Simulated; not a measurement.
# RbPO3 (Pnma): the host for defect calculations, part 2 of 2

Aim: the runs on the perfect crystal RbPO3 (Pnma) that a defect calculation needs first.

Plane-wave PAW DFT, PBEsol; relaxation of the host's cell and atoms (the session's first sound run).

So far: The structure; Host cell relaxation. The relaxed cell has a, b, c = 4.517, 6.087, 12.877 Å (conventional setting).

## 3. Dielectric tensors of the host

This step: plane-wave PAW DFPT, PBEsol; dielectric tensors, Born charges and zone-centre modes of the host.

The input, eps/input.yaml:

```yaml
crystal:
  lattice:
    - [4.5173945537, 0.0, 0.0]
    - [0.0, 6.087409366, 0.0]
    - [0.0, 0.0, 12.8773499265]
  atoms:
    - { symbol: Rb, position: [0.2265799097, 0.75, 0.5923195904] }
    - { symbol: Rb, position: [0.7265799097, 0.75, 0.9076804096] }
    - { symbol: Rb, position: [0.7734200903, 0.25, 0.4076804096] }
    - { symbol: Rb, position: [0.2734200903, 0.25, 0.0923195904] }
    - { symbol: P, position: [0.6758788088, 0.25, 0.6750119017] }
    - { symbol: P, position: [0.1758788088, 0.25, 0.8249880983] }
    - { symbol: P, position: [0.3241211912, 0.75, 0.3249880983] }
    - { symbol: P, position: [0.8241211912, 0.75, 0.1750119017] }
    - { symbol: O, position: [0.3302319796, 0.25, 0.7112269117] }
    - { symbol: O, position: [0.8302319796, 0.25, 0.7887730883] }
    - { symbol: O, position: [0.6697680204, 0.75, 0.2887730883] }
    - { symbol: O, position: [0.1697680204, 0.75, 0.2112269117] }
    - { symbol: O, position: [0.2670427023, 0.5380058197, 0.3802617213] }
    - { symbol: O, position: [0.7670427023, 0.9619941803, 0.1197382787] }
    - { symbol: O, position: [0.7329572977, 0.0380058197, 0.6197382787] }
    - { symbol: O, position: [0.2329572977, 0.4619941803, 0.8802617213] }
    - { symbol: O, position: [0.7670427023, 0.5380058197, 0.1197382787] }
    - { symbol: O, position: [0.2670427023, 0.9619941803, 0.3802617213] }
    - { symbol: O, position: [0.2329572977, 0.0380058197, 0.8802617213] }
    - { symbol: O, position: [0.7329572977, 0.4619941803, 0.6197382787] }
basis:
  ecutwfc: 420
hamiltonian:
  xc: pbesol
kpoints:
  mp_grid: { grid: [5, 4, 2] }
scf:
  occupations: { method: fixed }
  max_iter: 100
phonons:
  method: dfpt
  dielectric: true
  rigid_motions: translations
```

Launch:

```sh
$ dft run input.yaml --threads 2 --pin off --max-ram 3768MiB --backend cpu --events-out ev --progress --plain --runs-dir out
```

Numbers of over 12 decimals in the logs are rounded to 6 here.

Output:

```text
[...]
Crystal: 20 atoms, lattice volume = 354.117 Å³
Basis set: ecut = 420 eV, 6933 PW (Γ), exchange–correlation on 64×96×180 points (8 copies of the dense FFT grid, shifted against one another)
Bands: 84, of which v1, the nominal top of the filled ones, is band 64 counted from 1 (63 counted from 0)
Symmetry: 8 space group operations
k-points: 22 of 40 (irreducible under 1 space group operation, time reversal used)
[...]
SCF iter   1: F=—  HF=-22573.912576 eV  |F-HF|=—  |Δ(HF+E_count)|=         —  Δρ=8.53e-3  dr2=1.89e-1  ethr=1.77e-3  ⟨swp⟩=5.6  Hψ=7475  notcnv=0  defer=383
[...]
SCF iter   9: F=-22573.866360 eV  HF=-22573.866360 eV  |F-HF|=9.46e-11  |Δ(HF+E_count)|=   2.49e-9  Δρ=1.10e-7  dr2=4.65e-11  ethr=1.00e-12  ⟨swp⟩=25.0  Hψ=18818  notcnv=0
SCF 1 converged in 9 iterations: F = -22573.866360 eV  dr2 = 4.65e-11
[...]
NSCF: frozen V_eff on 4 k-points
[...]
DFPT response loops at Γ: preconditioner auto → none (the input reference at scf.mixing.eps_inf says where Resta's filter doesn't serve); β = 0.50; Broyden in place of MSR1
the run's response loops start from zero, take more passes and end by a threshold: the memory limit or budget leaves too little room for the subspace of the ground state's own states beside the solves, or none could be made (phonons.method)
SCF converged after 9 iterations
Free energy (F): -22573.866360 eV
[...]
Internal energy: -22573.866360 eV  (E = F + TS)
E sigma→0 (E₀):  -22573.866360 eV
Fermi energy:    2.517104 eV
[...]
--- Band table (eV; the first three rows and the last of 22) ---
[...]
[... further k-points left out ...]
--- Phonons (Γ-DFPT): 12 representative perturbations + reference, on 22 of 40 k-points (Σ response iterations 103) ---
  k mesh reduced under 1 symmetry operation, with k and −k counted as one. Each operation leaves every solved perturbation unchanged. A smaller set is not considered because the run solves the response to a homogeneous field
  ASR residual: 1.617e-4 → 0.000e0 eV/Å²; symmetrization residual: 1.529e-5 eV/Å²
  ASR residual per site (eV/Å²): 1.62e-4 1.62e-4 1.62e-4 1.62e-4 7.34e-6 7.34e-6 7.34e-6 7.34e-6 4.47e-5 4.47e-5 4.47e-5 4.47e-5 4.50e-5 4.50e-5 4.50e-5 4.50e-5 4.50e-5 4.50e-5 4.50e-5 4.50e-5
  Γ frequencies (cm⁻¹): -45.55 -10.70 0.00 0.00 0.00 8.09 36.28 37.80 43.58 60.93 69.40 74.03 76.06 77.80 86.38 88.33 92.31 100.68 103.53 103.62 105.40 105.90 119.99 124.15 203.29 212.11 265.97 267.38 269.13 270.00 369.58 370.23 385.45 388.56 401.68 402.10 [...]
  ε∞ (high-frequency dielectric tensor):
        2.357845     0.000000     0.000000
        0.000000     2.307706     0.000000
        0.000000     0.000000     2.297271
  softest optical mode at Γ: -45.55 cm⁻¹; the repairs (sum rule, projections) moved no ω² at Γ by more than (4.08 cm⁻¹)²
  Born effective charges Z* (e; rows j = field, columns β = displacement):
    site 0:
         1.25378    0.00000   -0.00168
         0.00000    1.32436    0.00000
        -0.02064    0.00000    1.18010
    site 1:
         1.25378    0.00000    0.00168
         0.00000    1.32436    0.00000
         0.02064    0.00000    1.18010
    site 2:
         1.25378    0.00000   -0.00168
         0.00000    1.32436    0.00000
        -0.02064    0.00000    1.18010
    site 3:
         1.25378    0.00000    0.00168
         0.00000    1.32436    0.00000
         0.02064    0.00000    1.18010
    site 4:
         3.63135    0.00000    0.37103
         0.00000    2.85482    0.00000
        -0.51778    0.00000    3.23046
    site 5:
         3.63135    0.00000   -0.37103
         0.00000    2.85482   -0.00000
         0.51778    0.00000    3.23046
    site 6:
         3.63135    0.00000    0.37103
         0.00000    2.85482    0.00000
        -0.51778    0.00000    3.23046
    site 7:
         3.63135    0.00000   -0.37103
         0.00000    2.85482    0.00000
         0.51778    0.00000    3.23046
    site 8:
        -2.55337    0.00000    1.16767
         0.00000   -0.80568    0.00000
         0.91247    0.00000   -1.81455
    site 9:
        -2.55337    0.00000   -1.16767
         0.00000   -0.80568    0.00000
        -0.91247    0.00000   -1.81455
    site 10:
        -2.55337    0.00000    1.16767
         0.00000   -0.80568    0.00000
         0.91247    0.00000   -1.81455
    site 11:
        -2.55337    0.00000   -1.16767
         0.00000   -0.80568    0.00000
        -0.91247    0.00000   -1.81455
    site 12:
        -1.16588   -0.08805   -0.00538
        -0.09196   -1.68675    0.30388
         0.14072    0.41523   -1.29801
    site 13:
        -1.16588    0.08805    0.00538
         0.09196   -1.68675    0.30388
        -0.14072    0.41523   -1.29801
    site 14:
        -1.16588    0.08805   -0.00538
         0.09196   -1.68675   -0.30388
         0.14072   -0.41523   -1.29801
    site 15:
        -1.16588   -0.08805    0.00538
        -0.09196   -1.68675   -0.30388
        -0.14072   -0.41523   -1.29801
    site 16:
        -1.16588   -0.08805    0.00538
        -0.09196   -1.68675   -0.30388
        -0.14072   -0.41523   -1.29801
    site 17:
        -1.16588    0.08805   -0.00538
         0.09196   -1.68675   -0.30388
         0.14072   -0.41523   -1.29801
    site 18:
        -1.16588    0.08805    0.00538
         0.09196   -1.68675    0.30388
        -0.14072    0.41523   -1.29801
    site 19:
        -1.16588   -0.08805   -0.00538
        -0.09196   -1.68675    0.30388
         0.14072    0.41523   -1.29801
  Z* charge neutrality: 1.757e-4 e pre-enforcement
  k-mesh period / interband length: 22.6 Å / 1.11 Å = 20.30 at k = (0.0000, 0.0000, 0.0000), direct gap 4.914 eV — 14 or more, which is no proof of convergence
  optical modes at Γ without the LO–TO term, one row a degenerate level:
      ω (cm⁻¹)  modes    IR ((D/Å)²/amu)
        -45.55      1             0.0050
        -10.70      1             0.0000
          8.09      1             0.0000
         36.28      1             0.0000
         37.80      1             0.0000
         43.58      1             0.0000
         60.93      1             0.0000
         69.40      1             0.1046
         74.03      1             0.0000
         76.06      1             0.0000
         77.80      1             0.0708
         86.38      1             3.9396
         88.33      1             0.0000
         92.31      1             0.0000
        100.68      1             0.0000
        103.53      1             4.8243
        103.62      1             0.0000
        105.40      1             2.5674
        105.90      1             0.0000
        119.99      1             0.0000
        124.15      1             0.0000
        203.29      1             0.0000
        212.11      1             0.9197
        265.97      1             0.0375
        267.38      1             0.0101
        269.13      1             0.0000
        270.00      1             0.0000
        369.58      1             0.0000
        370.23      1             0.0000
        385.45      1             0.0000
        388.56      1             7.6787
        401.68      1             0.0000
        402.10      1             0.0000
        427.91      1             5.9784
        435.10      1             0.0000
        487.43      1             0.0000
        489.35      1            32.8403
        504.21      1             3.5662
        504.75      1             0.0000
        562.27      1             3.8387
        568.64      1             0.0000
        608.79      1             0.0000
        612.05      1             4.6597
        728.80      1             3.6592
        733.33      1             0.0000
        835.31      1            51.3957
        835.31      1             0.0000
        976.53      1            17.5600
        989.11      1             0.0000
       1054.98      1            43.7530
       1117.78      1             0.0000
       1118.48      1             2.5045
       1119.22      1             0.0000
       1213.74      1             0.0000
       1221.85      1            55.4715
       1222.16      1             0.0000
       1230.38      1             0.0000
  optical modes at Γ + LO–TO along q̂ = [1.0000, 0.0000, 0.0000]:
      ω (cm⁻¹)  modes    IR ((D/Å)²/amu)
        -45.55      1             0.0050
        -10.70      1             0.0000
          8.09      1             0.0000
         36.28      1             0.0000
         37.80      1             0.0000
         43.58      1             0.0000
         60.93      1             0.0000
         69.40      1             0.1046
         74.03      1             0.0000
         76.06      1             0.0000
         78.17      1             0.0074
         86.38      1             3.9396
         88.33      1             0.0000
         92.31      1             0.0000
        100.68      1             0.0000
        103.53      1             4.8243
        103.62      1             0.0000
        105.90      1             0.0000
        119.99      1             0.0000
        121.42      1             0.7758
        124.15      1             0.0000
        203.29      1             0.0000
        215.39      1             0.3252
        265.97      1             0.0375
        267.38      1             0.0101
        269.13      1             0.0000
        270.00      1             0.0000
        369.58      1             0.0000
        370.23      1             0.0000
        385.45      1             0.0000
        399.44      1             1.3909
        401.68      1             0.0000
        402.10      1             0.0000
        427.91      1             5.9784
        435.10      1             0.0000
        487.43      1             0.0000
        504.21      1             3.5662
        504.75      1             0.0000
        549.59      1            15.3524
        562.27      1             3.8387
        568.64      1             0.0000
        608.79      1             0.0000
        624.55      1             7.0697
        728.80      1             3.6592
        733.33      1             0.0000
        835.31      1             0.0000
        926.46      1            71.7683
        976.53      1            17.5600
        989.11      1             0.0000
       1054.98      1            43.7530
       1117.78      1             0.0000
       1119.22      1             0.0000
       1122.90      1             5.9471
       1213.74      1             0.0000
       1221.85      1            55.4715
       1222.16      1             0.0000
       1230.38      1             0.0000
  optical modes at Γ + LO–TO along q̂ = [0.0000, 1.0000, 0.0000]:
      ω (cm⁻¹)  modes    IR ((D/Å)²/amu)
        -45.48      1             0.0011
        -10.70      1             0.0000
          8.09      1             0.0000
         36.28      1             0.0000
         37.80      1             0.0000
         43.58      1             0.0000
         60.93      1             0.0000
         69.40      1             0.1046
         74.03      1             0.0000
         76.06      1             0.0000
         77.80      1             0.0708
         86.38      1             3.9396
         88.33      1             0.0000
         92.31      1             0.0000
        100.68      1             0.0000
        103.62      1             0.0000
        105.40      1             2.5674
        105.90      1             0.0000
        119.99      1             0.0000
        124.15      1             0.0000
        147.53      1             3.7019
        203.29      1             0.0000
        212.11      1             0.9197
        266.17      1             0.0422
        267.38      1             0.0101
        269.13      1             0.0000
        270.00      1             0.0000
        369.58      1             0.0000
        370.23      1             0.0000
        385.45      1             0.0000
        388.56      1             7.6787
        401.68      1             0.0000
        402.10      1             0.0000
        427.91      1             5.9784
        435.10      1             0.0000
        487.43      1             0.0000
        489.35      1            32.8403
        504.75      1             0.0000
        512.78      1             3.1235
        562.27      1             3.8387
        568.64      1             0.0000
        608.79      1             0.0000
        612.05      1             4.6597
        728.80      1             3.6592
        733.33      1             0.0000
        835.31      1            51.3957
        835.31      1             0.0000
        976.53      1            17.5600
        989.11      1             0.0000
       1054.98      1            43.7530
       1117.78      1             0.0000
       1118.48      1             2.5045
       1119.22      1             0.0000
       1213.74      1             0.0000
       1222.16      1             0.0000
       1230.38      1             0.0000
       1280.56      1            57.0359
  optical modes at Γ + LO–TO along q̂ = [0.0000, 0.0000, 1.0000]:
      ω (cm⁻¹)  modes    IR ((D/Å)²/amu)
        -45.55      1             0.0050
        -10.70      1             0.0000
          8.09      1             0.0000
         36.28      1             0.0000
         37.80      1             0.0000
         43.58      1             0.0000
         60.93      1             0.0000
         69.77      1             0.0037
         74.03      1             0.0000
         76.06      1             0.0000
         77.80      1             0.0708
         88.33      1             0.0000
         92.31      1             0.0000
        100.68      1             0.0000
        103.53      1             4.8243
        103.62      1             0.0000
        105.40      1             2.5674
        105.90      1             0.0000
        119.99      1             0.0000
        124.15      1             0.0000
        124.77      1             2.3775
        203.29      1             0.0000
        212.11      1             0.9197
        265.97      1             0.0375
        267.42      1             0.0070
        269.13      1             0.0000
        270.00      1             0.0000
        369.58      1             0.0000
        370.23      1             0.0000
        385.45      1             0.0000
        388.56      1             7.6787
        401.68      1             0.0000
        402.10      1             0.0000
        435.10      1             0.0000
        442.41      1             3.8285
        487.43      1             0.0000
        489.35      1            32.8403
        504.21      1             3.5662
        504.75      1             0.0000
        568.64      1             0.0000
        570.20      1             3.0176
        608.79      1             0.0000
        612.05      1             4.6597
        733.33      1             0.0000
        734.26      1             2.5170
        835.31      1            51.3957
        835.31      1             0.0000
        989.11      1             0.0000
        989.60      1             5.0057
       1117.78      1             0.0000
       1118.48      1             2.5045
       1119.22      1             0.0000
       1120.82      1            62.0867
       1213.74      1             0.0000
       1221.85      1            55.4715
       1222.16      1             0.0000
       1230.38      1             0.0000
```

Run time: 21 min. Hardware: 2 threads of Arm Neoverse V2, shared host; peak memory 2.6 GiB; 42 min of CPU time.

In the SCF lines HF is the Harris–Foulkes energy and dr2 the Hartree energy of the density residual, in eV; the loop may stop once dr2 is under the threshold and the program's other checks hold. Hψ counts applications of the Hamiltonian.

## 4. Summary of results

| Item | Value |
| --- | --- |
| primitive cell vectors, lengths | 4.517, 6.087, 12.877 Å |

The cell grew by 0.8 % in volume. First to last step the energy falls by 0.063 eV, across changes of basis; the largest move, 0.040 Å, is that of Rb3 and 3 other atoms alike. An imaginary zone-centre mode shows that the symmetric cell is unstable. The k-mesh can miss the band edges, so this gap is an upper bound at this level. All at zero temperature.

[Logs are printed without paths, hosts, clocks, repeated set-up lines and the standing remarks that a program may print on its own settings, such as how far it seeks lower states.]

[Hosts, paths, dates, database ids (printed as entryN), source tags and the programs' standing remarks are cut or masked in the printed files.]

[Runs of the host that timed out are not shown.]

[For some hosts the program warned that the k-mesh of the response run may be too coarse for force constants and the static dielectric constant; such warnings are not always shown.]
